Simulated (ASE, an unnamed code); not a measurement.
# AlH2PbO2F3(011) slab (72 atoms): geometry optimisation, part 2 of 2

How does AlH2PbO2F3(011) slab (72 atoms) relax, and what do bonds, charges and levels look like afterwards?

unnamed code; Kohn-Sham DFT, RPBE, PAW (set soft_2), plane waves.

The cell: 8 Al, 16 H, 8 Pb, 16 O and 24 F. The levels lack spin–orbit coupling.

So far. Step 3 (Relaxation): The relaxation changed the energy by -98.9 meV/atom, and atoms moved by 0.28 Å r.m.s., 0.71 Å at most.

### 5. Single point at the relaxed geometry

The electronic structure is read at the final geometry, in a run of its own.

Contents of input.yaml:

```yaml
crystal:
  lattice:
    - [10.114, 0.0, 0.0]
    - [-1.82429, 10.19163, 0.0]
    - [0.0, 0.0, 21.32863]
  atoms:
    - { symbol: Al, position: [0.36789, 0.71661, 0.41061] }
    - { symbol: Al, position: [0.05625, 0.24714, 0.35979] }
    - { symbol: H, position: [0.06057, 0.61272, 0.45297] }
    - { symbol: H, position: [0.37052, 0.34805, 0.32738] }
    [... 62 atom lines left out ...]
    - { symbol: F, position: [0.63527, 0.25046, 0.54698] }
    - { symbol: F, position: [0.55743, 0.60778, 0.59613] }
    - { symbol: F, position: [0.58552, 0.04857, 0.62427] }
    - { symbol: F, position: [0.59921, 0.82622, 0.54571] }
    - { symbol: F, position: [0.77604, 0.07068, 0.53673] }
    - { symbol: F, position: [0.89466, 0.78177, 0.62268] }
kpoints:
  mp_grid: { grid: [2, 1, 1] }
hamiltonian:
  xc: rpbe
scf:
  occupations: { method: fermi_dirac, width: 0.025 }
output:
  forces: true
  populations: intrinsic
  dos:
    method: { smearing: { sigma: 0.08 } }
    de: 0.1
    projected: { site_lists: { Al: [Al], F: [F], H: [H], O: [O], Pb: [Pb] } }
  eigenvalues: true
  write_density: true
  write_potential: true
  volumetric_format: npy
```

The run is started by

```sh
$ dft run input.yaml --threads 8 --pin off --max-ram 15872MiB --backend cpu --events-out ev --progress --plain --runs-dir out
```

Numbers of over 12 decimals in the logs are rounded to 6 here.

The log of the run:

```text
[...]
Crystal: 72 atoms, lattice volume = 2198.516 Å³
Basis set: ecut = 420 eV, 42963 PW (Γ), exchange–correlation on 144×144×288 points (8 copies of the dense FFT grid, shifted against one another)
Bands: 280, of which v1, the nominal top of the filled ones, is band 208 counted from 1 (207 counted from 0)
Symmetry: 1 space group operations
[...]
k-points: 2
[...]
SCF iter   1: F=—  HF=-128542.504043 eV  |F-HF|=—  |Δ(HF+E_count)|=         —  Δρ=2.02e-2  dr2=1.90e1  ethr=1.77e-3  ⟨swp⟩=6.0  Hψ=2461  notcnv=0  defer=58
[...]
SCF iter  32: F=-128541.719102 eV  HF=-128541.719100 eV  |F-HF|=1.47e-6  |Δ(HF+E_count)|=   2.26e-7  Δρ=2.01e-6  dr2=5.17e-8  ethr=2.40e-11  ⟨swp⟩=21.0  Hψ=5458  notcnv=0
SCF 1 converged in 32 iterations: F = -128541.719102 eV  dr2 = 5.17e-8
[...]
WARN: The output density's exchange-correlation potential varies sharply where the density is thin. Do not read a vacuum level from v_tot or v_xc, or from such a field of the output density. On a cell that repeats whose density bears no net charge and no dipole along the vacuum's axis use v_es (v_loc + v_h of the components); [...]
SCF converged after 32 iterations
Free energy (F): -128541.719102 eV
[...]
Internal energy: -128541.644989 eV  (E = F + TS)
E sigma→0 (E₀):  -128541.682046 eV
Entropy (-TS):   -0.074113 eV (-1.029 meV/atom)
Fermi energy:    -2.264992 eV
[...]
--- Forces (eV/Å), atoms counted from 1 ---
  atom   1  Al    -0.52569269     0.55683713    -1.06953080
  atom   2  Al    -0.05012332    -0.55022947     2.88602946
  atom   3  H     -0.00746320    -0.00251852     0.00660877
  atom   4  H     -0.19547331    -0.13295758     0.19400638
  atom   5  H      7.37124201    -0.91577719    -2.40413089
  atom   6  H     -5.41177132     0.56842973     0.75581397
  atom   7  Pb     0.00925463    -0.00823190    -0.00191206
  atom   8  Pb     0.00794455     0.02170040    -0.00139638
  atom   9  O      0.01382466    -0.00703622    -0.00819927
  atom  10  O     -0.01370336    -0.00888733     0.00040550
  atom  11  O     -6.96315771     0.68464199     3.03024417
  atom  12  O      6.09965754     0.94546598    -2.20567143
  atom  13  F     -0.35282198     0.61058397     0.47344241
  atom  14  F     -0.15320612     0.07855414    -0.70827881
[...]
atom  71  F     -0.00648550     0.01580032    -0.00511791
  atom  72  F      0.02337036    -0.00774951    -0.02466472
  max |Σ_I F_I| component: 1.13e-4 eV/Å
--- Band table (eV) ---
[...]
--- intrinsic populations: 72 sites ---
  site symbol       q [e]
     0     Al      1.5934
     1     Al      1.6283
     2      H      0.6068
[...]
71      F      7.5777
  spilling = 0.000000 (of n_electrons = 416.000000)
```

Elapsed: 42 s, on 8 threads of Arm Neoverse V2, shared host; peak memory 5.6 GiB.

The program notes that the exchange-correlation potential is rough where the density is thin.

The run gave:

* free energy: -128541.7191 eV
* free energy per atom: -1785.3017 eV/atom
* SCF cycles: 32
* r.m.s. force component: 1.304 eV/Å
* longest force: 8.717 eV/Å
* Fermi energy: -2.265 eV
* levels partly filled by over 2 per cent: 7

Length of the force by element:

```csv
element,coordination,atoms,mean length of the force (eV/Å),spread,least,most
Al,all,8,1.09,1.20,0.0316,2.99
F,all,24,0.502,0.539,0.0082,1.53
H,all,16,1.46,2.74,0.0084,7.81
O,all,16,1.53,2.97,0.0099,8.72
Pb,all,8,0.0166,0.0058,0.0076,0.026
```

Intrinsic-atomic-orbital charges by element:

```csv
element,coordination,atoms,mean charge (e),spread,least,most
Al,all,8,1.35,0.0421,1.3,1.41
F,all,24,-0.557,0.0346,-0.603,-0.460
H,all,16,0.359,0.088,0.127,0.421
O,all,16,-0.782,0.0182,-0.799,-0.728
Pb,all,8,1.17,0.0697,1.04,1.22
```

Density of states as counts of states in windows of 1 eV (from the Fermi level), total and the larger projections:

```csv
from (eV),to (eV),total,F p,O p,Pb p,Pb s
-10,-8,0.0,0.0,0.0,0.0,0.0
-8,-7,12.3,1.8,4.4,0.1,4.2
-7,-6,17.6,3.4,6.7,0.1,4.3
-6,-5,21.8,8.0,7.8,0.4,1.5
-5,-4,27.3,19.8,3.4,0.8,0.6
-4,-3,47.4,35.5,7.4,1.5,0.5
-3,-2,54.7,36.3,14.2,1.3,0.9
-2,-1,42.6,17.7,21.3,1.3,1.2
-1,0,32.0,12.8,14.7,1.2,1.4
0,1,4.3,0.9,1.6,0.1,0.1
1,3,0.0,0.0,0.0,0.0,0.0
3,4,11.0,0.6,0.5,6.2,0.1
4,5,10.8,0.4,0.6,7.7,0.1
```

The curve was stored every 0.10 eV, coarse against its broadening of 0.08 eV, so these counts are rough.

Between -23 and -10 eV lie 160 more states.

The levels nearest the highest filled one (over half full), pooled over k-points and spins:

```csv
level less the highest filled one (eV),occupation
-0.122,1.99
-0.0469,1.85
-0.0206,1.63
-0.0201,1.62
-0.0038,1.39
0,1.32
0.0839,0.127
0.0956,0.081
0.327,0
3.36,0
3.42,0
3.49,0
```

Planar average of the electrostatic potential energy along the normal, with the Fermi level as zero, after a running mean with a triangular window 4 Å wide at its base:

```csv
height (Å),potential energy (eV)
0.0,6.17
0.6,6.26
1.2,6.35
1.8,6.45
2.4,6.54
3.0,6.63
3.7,6.74
4.3,6.83
4.9,6.86
5.5,6.62
6.1,5.94
6.7,4.67
7.3,3.05
7.9,1.45
8.4,0.07
9.0,-0.87
9.6,-1.44
10.2,-1.51
11.0,-1.14
11.6,-0.84
12.1,-0.94
12.7,-1.36
13.3,-1.70
13.9,-1.30
14.5,0.08
15.1,2.02
15.7,3.78
16.3,4.91
16.9,5.38
17.5,5.55
18.2,5.68
18.8,5.77
19.4,5.87
20.0,5.96
20.6,6.05
21.2,6.14
```

Valence density in the cb plane at fractional x = 0.383, with atoms of Al and H and F and Pb and O within 0.2 Å of it. It is the smooth field of the valence electrons, not physical close to the nuclei.

Ten steps, logarithmic in the rise over the least value, from '0' (0 e/Å³) to '9' (11 e/Å³), each cell a mean:
```
00000000000000000000011222100000011110000000
00000000000000000000001122110000000000000000
00000000000000000011111233321001111000000000
00000000000000000112111356642113554200000000
00000000000000000122212468752125896310000000
00000000000000001111112356642236997310000000
00000000000000134321011233332124564200000000
00000000000001368742112222211122221000000000
00000000000001589852122332112332100000000000
00000000000001368642112332123443110100000000
00000000000000133310012222123443212222100000
00000000000000001000011222112222235654210000
00000000000000000000012444211111257886310000
00000000000000011000013555311111368986310000
00000000000000232100013454312333347775310000
00000000000001243200012332223676434443100000
00000000000001222100001111124788521111000000
00000000000000111100000000013676421000000000
00000000000000001111000000001343210000000000
00000000000000001343210000001111111110000000
00000000000000013576420000111100134431000000
00000000000000013687521111121101246642000000
00000000000000012565321121111100246642000000
00000000000000001222111222110000124421000000
```
Columns run along c (16.0 Å, from fractional 0.07 to 0.82 of the cell), rows up along b (10.4 Å). Atoms in or near the plane, at fractional coordinates: Al at (0.41, 0.72), H at (0.33, 0.35), F at (0.34, 0.64), Pb at (0.67, 0.44), O at (0.58, 0.30), F at (0.62, 0.78).

Electrostatic potential energy in the cb plane at fractional x = 0.383, with atoms of Al and H and F and Pb and O within 0.2 Å of it. With pseudopotentials it is smooth inside the atoms' cores, unlike the true potential.

Ten even steps from '0' (-35 eV) to '9' (6 eV), each cell a mean:
```
99999999999999999999999988766788999999889999
99999999999999999999999998877889999999989999
99999999999999999999999998888889999999999999
99999999999999999999999888885248999866899999
99999999999999999999997656771006888400499999
99999999999999999999985454574236667300399999
99999999999999999999874675478865446745899999
99999999999999999983135554578864445789999999
99999999999999999960006656788875456889999999
99999999999999999983148888888887767888888889
99999999999999999999999998888888877887767888
99999999999999999999999998877788888874101578
99999999999999999999999987632468898850000168
99999999999999999998899987400157899850020058
99999999999999999874689887521368888861000268
99999999999999999840488988765678831376334688
99999999999999999876789998888888600068877889
99999999999999999988889999988999820378888999
99999999999999999999999999999999988888999999
99999999999999999999987889999999998888999999
99999999999999999999831378989999999888779999
99999999999999999999710178888899999986237999
99999999999999999999963588877889999986137999
99999999999999999999999988766788999998778999
```
Columns run along c (16.0 Å, from fractional 0.00 to 0.75 of the cell; values clipped at the 3rd and 97th percentile), rows up along b (10.4 Å). Atoms in or near the plane, at fractional coordinates: Al at (0.41, 0.72), H at (0.33, 0.35), F at (0.34, 0.64), Pb at (0.67, 0.44), O at (0.58, 0.30), F at (0.62, 0.78).

Mean intrinsic-atomic-orbital charges: Al +1.35, F -0.56, H +0.36, O -0.78, Pb +1.17 e. The potential slopes across the vacuum by 0.16 eV/Å: the slab bears a dipole, and with periodic images along the normal there is no flat vacuum level to read.

The surroundings of Al37, one of the 8 Al atoms, nearest first, numbered as they follow in the input and with coordinates relative to it.

```csv
atom,x,y,z,distance (Å),intrinsic-atomic-orbital charge (e),Fx,Fy,Fz (eV/Å)
Al37,0.00,0.00,0.00,0.00,1.41,0.54,-0.22,-1.17
F49,-1.22,0.95,-0.77,1.72,-0.60,-1.00,0.86,0.17
F53,0.49,-0.83,-1.51,1.79,-0.55,0.45,-0.38,0.43
F51,-1.22,-1.27,0.40,1.81,-0.55,-0.26,-0.65,0.69
O11,1.22,1.41,-0.33,1.89,-0.75,-6.96,0.68,3.03
O46,-0.29,0.80,1.86,2.05,-0.79,-0.02,0.00,0.01
O45,1.27,-1.01,1.29,2.07,-0.79,0.02,-0.01,-0.01
H5,2.05,1.37,-0.58,2.53,0.42,7.37,-0.92,-2.40
H3,2.19,-1.08,0.93,2.61,0.39,-0.01,0.00,0.01
H58,-1.22,0.94,2.12,2.62,0.38,-0.01,0.01,0.00
```

### 6. What came out

| Item | Value |
| --- | --- |
| energy change in the relaxation | -98.88 meV/atom |
| r.m.s. displacement | 0.285 Å |
| largest displacement | 0.713 Å |
| free energy per atom | -1785.3017 eV/atom |
| r.m.s. force component | 1.304 eV/Å |
| wall time of the 3 DFT runs | 3.8 min |

What this shows: Relaxation lowers the energy by 98.9 meV/atom and moves atoms by 0.28 Å r.m.s.; the r.m.s. force component goes from 2.0 to 1.3 eV/Å, held atoms included. From the first step to the last the energy fell by 7.119 eV, and the largest move was 0.71 Å (O64). 7 levels are partly filled by over 2 % (on the run's k-points), and the list of levels jumps by 3.0 eV between +0.33 and +3.36 eV: the Fermi level sits among few, sparse states, as at a band edge, among defect levels or in a metal whose levels bunch into shells on a coarse mesh.

**Limits.** The slab bears a dipole and has periodic images along its normal, so a spurious field crosses the vacuum. 26 atoms were held in place, and force statistics include the forces on them.

[Logs are printed without paths, hosts, clocks, repeated set-up lines and the standing remarks that a program may print on its own settings, such as how far it seeks lower states.]

[Hosts, paths, dates, database ids (printed as entryN), source tags and the programs' standing remarks are cut or masked in the printed files.]
